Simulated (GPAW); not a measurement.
# Optical response of HfSi2, part 2 of 2

Aim: the dielectric function of HfSi2, and the optical constants that follow from it.

GPAW 26.7.0; DFT, PBE, plane-wave PAW (GPAW data sets), scalar-relativistic, RPA, optical limit.

So far. Step 2 (Ground state): There are states at the Fermi level within the smearing, so the occupations stay smeared and the carriers get a Drude term.

### Step 4. Dielectric function, RPA

Transitions between filled and empty bands, summed over the zone, give the optical response, so mesh, band count and broadening shape it.

The induced potential is part of this response.

This step: DFT, PBE, plane-wave PAW (GPAW data sets), scalar-relativistic, RPA, optical limit (GPAW 26.7.0).

df.py

```python
from gpaw.response.df import DielectricFunction

df = DielectricFunction('full.gpw', frequencies={'type': 'nonlinear', 'domega0': 0.03, 'omega2': 8},
                        ecut=50,
                        eta=0.2,
                        nbands=53,
                        rate=0.1,
                        txt='df.txt')
for direction in ['x', 'y', 'z']:
    df.get_dielectric_function(xc='RPA', direction=direction, filename=f'df_{direction}.csv')
```

Run with:

```bash
$ OMP_NUM_THREADS=1 python df.py
```

What it wrote:

```text
Using integrator: PointIntegrator
NonLinearFrequencyDescriptor(from 0.000 to 81.130 eV, 521 points)
Nonperiodic BCs:  [False False False]
Using integrator: PointIntegrator
NonLinearFrequencyDescriptor(from 0.000 to 81.130 eV, 521 points)
Nonperiodic BCs:  [False False False]
Using integrator: PointIntegrator

Calculating chi0 body with:
    Ground state adapter containing:
    Number of spins: 1
    Number of kpoints: 1000
    Number of irreducible kpoints: 282
    Number of completely occupied states: 18
    Number of partially occupied states: 22

    Linear response parametrization:
    q_c: [0.0, 0.0, 0.0]
    Number of frequency points: 521
    Planewave cutoff: 50.0
    Number of bands: 53
    Number of planewaves: 75
    Broadening (eta): 0.2

Integrating chi0 body.

Symmetries of q_c:
    Direct symmetries (Uq -> q): 4
    Indirect symmetries (TUq -> q): 0
In total 4 allowed symmetries.

282 groups of equivalent kpoints. 71.8% reduction.

Integral kind: spectral function

Calculating chi0 optical extensions with:
    Ground state adapter containing:
    Number of spins: 1
    Number of kpoints: 1000
    Number of irreducible kpoints: 282
    Number of completely occupied states: 18
    Number of partially occupied states: 22

    Linear response parametrization:
    Number of frequency points: 521
    Planewave cutoff: 50.0
    Number of bands: 53
    Number of planewaves: 75
    Broadening (eta): 0.2
Integrating chi0 head and wings.

Symmetries of q_c:
    Direct symmetries (Uq -> q): 4
    Indirect symmetries (TUq -> q): 0
In total 4 allowed symmetries.

282 groups of equivalent kpoints. 71.8% reduction.

Integral kind: spectral function wings

Calculating drude chi0 with:
    Number of frequency points:521
    Plasma frequency decay rate: 0.1 eV

    Ground state adapter containing:
    Number of spins: 1
    Number of kpoints: 1000
    Number of irreducible kpoints: 282
    Number of completely occupied states: 18
    Number of partially occupied states: 22

Symmetries of q_c:
    Direct symmetries (Uq -> q): 4
    Indirect symmetries (TUq -> q): 0
In total 4 allowed symmetries.

282 groups of equivalent kpoints. 71.8% reduction.

Integral kind: intraband
Plasma frequency:
[[3.75+0.j 0.  +0.j 0.  +0.j]
 [0.  +0.j 2.97+0.j 0.  +0.j]
 [0.  +0.j 0.  +0.j 4.67+0.j]]
```

It took 5.9 min on 1 thread of Arm Neoverse V1, shared host; peak memory 0.45 GiB.

Some rows of df_x.csv (energy; Re and Im without local fields; Re and Im with them):

```text
0.000000, 1498.632020, 0.000000, 1498.436710, 0.000000
0.460735, -8.678438, 72.620466, -8.814121, 72.608688
0.943989, -2.718498, 38.847683, -2.969477, 38.923797
1.451455, 7.401923, 21.360162, 6.959329, 21.112637
1.984998, 5.113464, 24.111029, 5.313782, 23.789967
2.546682, 2.187697, 18.768292, 2.339522, 18.781282
3.138794, 4.584690, 16.578349, 4.593741, 16.602365
3.763875, 1.088559, 18.584771, 1.038358, 18.533654
4.424758, -1.374871, 15.439091, -1.555324, 15.426493
5.124608, -4.997392, 13.437414, -5.085033, 13.252023
5.866977, -5.558197, 10.170626, -5.503930, 9.901146
6.655862, -6.075537, 7.068895, -5.847608, 7.000635
7.495775, -5.039395, 4.868281, -4.931140, 4.906212
8.391833, -4.172302, 3.246123, -4.113505, 3.276999
9.349861, -3.342362, 2.446249, -3.281965, 2.499278
10.376517, -2.697790, 1.565607, -2.629918, 1.625851
11.479449, -2.105161, 0.961728, -2.083429, 1.057793
12.667487, -1.436827, 0.599308, -1.448629, 0.693083
13.950874, -0.992791, 0.384704, -1.048480, 0.496357
```

Sum at mesh points, not converged in k. Im ε against photon energy; read off at these points:

```
photon energy (eV)  E ∥ x  E ∥ y  E ∥ z
              0.50   67.6   24.7   46.9
              1.00   35.6   23.6   22.8
              1.50   21.2   22.0   20.9
              1.84   24.7   20.9   20.1
              2.00   23.6   23.0   19.6
              2.43   20.2   28.5   20.7
              2.50   19.4   27.9   21.2
              3.00   16.5   24.0   19.8
              3.50   18.7   19.4   21.3
              3.59   19.1   18.3   20.6
              4.00   17.6   15.2   20.1
              4.50   15.4   13.6   17.9
              5.00   14.3   13.1   15.7
              5.50   11.1   10.7   11.0
              6.00   9.25   9.27   9.28
              6.50   7.73   8.15   7.93
              7.00   5.87   7.31   6.08
              7.50   4.90   5.60   4.85
              8.00   3.91   4.49   3.75
              8.50   3.13   3.46   2.98
              9.00   2.71   2.57   2.47
              9.50   2.37   2.09   1.91
             10.00   1.85   1.72   1.54
             10.50   1.58   1.40   1.31
             11.00   1.33   1.22   1.12
             11.50   1.05   1.05  0.946
             12.00  0.883  0.888  0.778
             12.50  0.732  0.757  0.664
             13.00  0.674  0.630  0.613
             13.50  0.587  0.487  0.496
             14.00  0.485  0.428  0.394
             14.50  0.403  0.382  0.333
```

Values under 1 per cm are given as 1; sum at mesh points, not converged in k. Table of absorption coefficient by photon energy:

| photon energy (eV) | E ∥ x (1/cm) | E ∥ y (1/cm) | E ∥ z (1/cm) |
| --- | --- | --- | --- |
| 0.492 | 3.0e5 | 1.7e5 | 3.7e5 |
| 1.010 | 4.4e5 | 2.3e5 | 3.2e5 |
| 1.486 | 4.1e5 | 3.5e5 | 3.9e5 |
| 1.985 | 6.2e5 | 4.7e5 | 4.9e5 |
| 2.508 | 7.4e5 | 8.2e5 | 6.8e5 |
| 3.018 | 7.7e5 | 1.0e6 | 7.9e5 |
| 3.510 | 9.8e5 | 1.2e6 | 1.1e6 |
| 3.980 | 1.2e6 | 1.2e6 | 1.3e6 |
| 4.516 | 1.3e6 | 1.3e6 | 1.5e6 |
| 4.981 | 1.6e6 | 1.4e6 | 1.7e6 |
| 5.515 | 1.6e6 | 1.6e6 | 1.7e6 |
| 6.021 | 1.7e6 | 1.7e6 | 1.8e6 |
| 6.494 | 1.8e6 | 1.7e6 | 1.9e6 |
| 6.985 | 1.8e6 | 1.8e6 | 1.9e6 |
| 7.496 | 1.9e6 | 1.9e6 | 1.9e6 |
| 8.026 | 1.9e6 | 1.9e6 | 1.9e6 |
| 8.516 | 1.8e6 | 2.0e6 | 1.9e6 |
| 9.023 | 1.8e6 | 1.9e6 | 1.9e6 |
| 9.483 | 1.8e6 | 1.9e6 | 1.9e6 |
| 10.026 | 1.8e6 | 1.8e6 | 1.8e6 |
| 10.519 | 1.8e6 | 1.8e6 | 1.8e6 |
| 11.029 | 1.8e6 | 1.7e6 | 1.7e6 |
| 11.479 | 1.7e6 | 1.7e6 | 1.7e6 |
| 12.023 | 1.7e6 | 1.7e6 | 1.6e6 |
| 12.504 | 1.6e6 | 1.6e6 | 1.6e6 |
| 13.000 | 1.5e6 | 1.6e6 | 1.6e6 |
| 13.512 | 1.5e6 | 1.5e6 | 1.5e6 |
| 14.040 | 1.5e6 | 1.4e6 | 1.4e6 |
| 14.493 | 1.4e6 | 1.4e6 | 1.4e6 |

The reflectivity at normal incidence has structure finer than the step of the table below, so its rows give means over 0.5 eV, whole bins alone (the curve runs from 0.305 to 15.0 eV). Peaks (eV: height): E ∥ x 1.95: 53.5, 11.56: 65.1; E ∥ y 1.08: 52.7, 2.47: 55.4, 13.51: 67.6; E ∥ z 14.22: 68.9.

Sum at mesh points, not converged in k. Table of reflectivity at normal incidence by photon energy; means over each step:

| photon energy (eV) | E ∥ x (%) | E ∥ y (%) | E ∥ z (%) |
| --- | --- | --- | --- |
| 1.0 | 63.2 | 51.7 | 54.5 |
| 1.5 | 51.6 | 50.4 | 49.5 |
| 2.0 | 52.8 | 51.4 | 48.6 |
| 2.5 | 50.4 | 54.9 | 49.5 |
| 3.0 | 46.8 | 55.2 | 49.4 |
| 3.5 | 49.4 | 54.7 | 52.6 |
| 4.0 | 52.0 | 52.2 | 53.6 |
| 4.5 | 52.0 | 51.0 | 55.2 |
| 5.0 | 55.1 | 52.0 | 58.7 |
| 5.5 | 55.6 | 53.3 | 58.8 |
| 6.0 | 56.5 | 53.4 | 58.3 |
| 6.5 | 58.7 | 53.7 | 59.8 |
| 7.0 | 59.1 | 55.4 | 62.3 |
| 7.5 | 59.5 | 59.3 | 62.9 |
| 8.0 | 60.7 | 60.3 | 64.5 |
| 8.5 | 60.9 | 63.0 | 64.4 |
| 9.0 | 59.7 | 64.6 | 65.2 |
| 9.5 | 60.5 | 64.4 | 66.8 |
| 10.0 | 62.3 | 64.7 | 66.9 |
| 10.5 | 62.1 | 64.7 | 66.4 |
| 11.0 | 62.8 | 64.2 | 66.4 |
| 11.5 | 64.6 | 63.7 | 66.5 |
| 12.0 | 64.2 | 64.0 | 67.2 |
| 12.5 | 64.7 | 64.4 | 66.5 |
| 13.0 | 62.5 | 65.8 | 65.5 |
| 13.5 | 62.9 | 67.5 | 67.5 |
| 14.0 | 64.2 | 65.9 | 68.8 |
| 14.5 | 65.1 | 64.9 | 68.3 |

The Im ε, E ∥ x has structure finer than the step of the table below, so its rows give means over 0.5 eV, whole bins alone (the curve runs from 0.305 to 15.0 eV). Peaks (eV: height): without local fields 1.84: 25.2; with local fields 1.84: 24.7.

Sum at mesh points, not converged in k. The Im ε, E ∥ x by photon energy; means over each step:

```csv
photon energy (eV),without local fields,with local fields
1.0,36.4,36.5
1.5,22.6,22.2
2.0,23.5,23.2
2.5,19.1,19.1
3.0,16.5,16.5
3.5,18.3,18.3
4.0,17.4,17.4
4.5,15.5,15.5
5.0,14.3,14.1
5.5,11.4,11.2
6.0,9.68,9.41
6.5,7.86,7.74
7.0,5.91,5.92
7.5,4.89,4.93
8.0,3.88,3.93
8.5,3.12,3.15
9.0,2.67,2.71
9.5,2.30,2.35
10.0,1.81,1.86
10.5,1.50,1.57
11.0,1.23,1.32
11.5,0.960,1.06
12.0,0.782,0.887
12.5,0.643,0.741
13.0,0.575,0.670
13.5,0.481,0.590
14.0,0.380,0.487
14.5,0.321,0.401
```

Sum at mesh points, not converged in k. Loss function −Im 1/ε at q → 0 against energy loss; read off at these points:

| energy loss (eV) | E ∥ x | E ∥ y | E ∥ z |
| --- | --- | --- | --- |
| 0.5 | 0.0147 | 0.0399 | 0.0116 |
| 1.0 | 0.0279 | 0.0216 | 0.0430 |
| 1.5 | 0.0413 | 0.0292 | 0.0386 |
| 2.0 | 0.0405 | 0.0270 | 0.0405 |
| 2.5 | 0.0506 | 0.0330 | 0.0400 |
| 3.0 | 0.0565 | 0.0414 | 0.0435 |
| 3.5 | 0.0511 | 0.0512 | 0.0463 |
| 4.0 | 0.0569 | 0.0644 | 0.0498 |
| 4.5 | 0.0641 | 0.0713 | 0.0547 |
| 5.0 | 0.0635 | 0.0727 | 0.0552 |
| 5.5 | 0.0746 | 0.0810 | 0.0686 |
| 6.0 | 0.0802 | 0.0878 | 0.0760 |
| 6.5 | 0.0817 | 0.0944 | 0.0782 |
| 7.0 | 0.0946 | 0.0967 | 0.0810 |
| 7.5 | 0.101 | 0.0947 | 0.0905 |
| 8.0 | 0.109 | 0.104 | 0.0947 |
| 8.5 | 0.122 | 0.105 | 0.108 |
| 9.0 | 0.140 | 0.114 | 0.114 |
| 9.5 | 0.146 | 0.130 | 0.121 |
| 10.0 | 0.155 | 0.144 | 0.136 |
| 10.5 | 0.174 | 0.162 | 0.154 |
| 11.0 | 0.189 | 0.183 | 0.172 |
| 11.5 | 0.195 | 0.210 | 0.192 |
| 12.0 | 0.228 | 0.229 | 0.210 |
| 12.5 | 0.251 | 0.252 | 0.246 |
| 13.0 | 0.316 | 0.273 | 0.285 |
| 13.5 | 0.340 | 0.300 | 0.297 |
| 14.0 | 0.372 | 0.382 | 0.336 |
| 14.5 | 0.425 | 0.455 | 0.411 |

Optical constants at common wavelengths, from n + ik = √ε:

| wavelength (nm) | n x | k x | R (%) x | 1/α x | n y | k y | R (%) y | 1/α y |
| --- | --- | --- | --- | --- | --- | --- | --- | --- |
| 1550 | 4.80 | 5.068 | 67.6 | 24 nm | 5.07 | 1.832 | 49.6 | 67 nm |
| 1064 | 3.67 | 3.732 | 58.9 | 23 nm | 5.06 | 2.421 | 52.5 | 35 nm |
| 800 | 4.00 | 2.686 | 50.3 | 24 nm | 4.64 | 2.318 | 50.1 | 27 nm |
| 633 | 3.90 | 3.085 | 53.5 | 16 nm | 4.83 | 2.309 | 50.9 | 22 nm |
| 405 | 3.29 | 2.516 | 46.8 | 13 nm | 3.51 | 3.336 | 55.4 | 9.7 nm |
| 308 | 2.90 | 3.010 | 52.2 | 8.1 nm | 2.57 | 2.942 | 52.0 | 8.3 nm |
| 248 | 2.29 | 3.126 | 55.5 | 6.3 nm | 2.28 | 2.866 | 51.9 | 6.9 nm |

In reflection the computed colour is light grey: x = 0.313, y = 0.331, luminous reflectivity 51 %.

### Step 5. Outcome

What this shows: At this level (PBE, RPA) HfSi2 is a metal. The mesh is too coarse to trust the carriers' weight, the reflectivity or the colour to better than tens of per cent. In reflection the computed colour is light grey: x = 0.313, y = 0.331, luminous reflectivity 51 %. The carriers' damping of 0.1 eV is typed, not computed; it shapes the response at the lowest energies. Spin-orbit coupling is left out although heavy atoms are present. In this version of GPAW the matrix elements of the optical limit are incomplete, which can lower ε − 1 by up to a tenth where first-row anions or d states rule, and shift it by more in d metals. GPAW's carrier term has the form −ωp²/(ω + i·rate)², which damps like twice the rate and fails at low energy, so the curves leave the lowest energies out. The sum runs over mesh points 0.18 Å⁻¹ apart with no interpolation, so peaks are partly noise of the mesh, and the Drude plasma energy, a sum over the Fermi surface, isn't converged.

[Machine, clock and banner lines and Python warnings are left out of the logs.]

[Logs are printed without paths, hosts, clocks, repeated set-up lines and the standing remarks that a program may print on its own settings, such as how far it seeks lower states.]

[Hosts, paths, dates, database ids (printed as entryN), source tags and the programs' standing remarks are cut or masked in the printed files.]
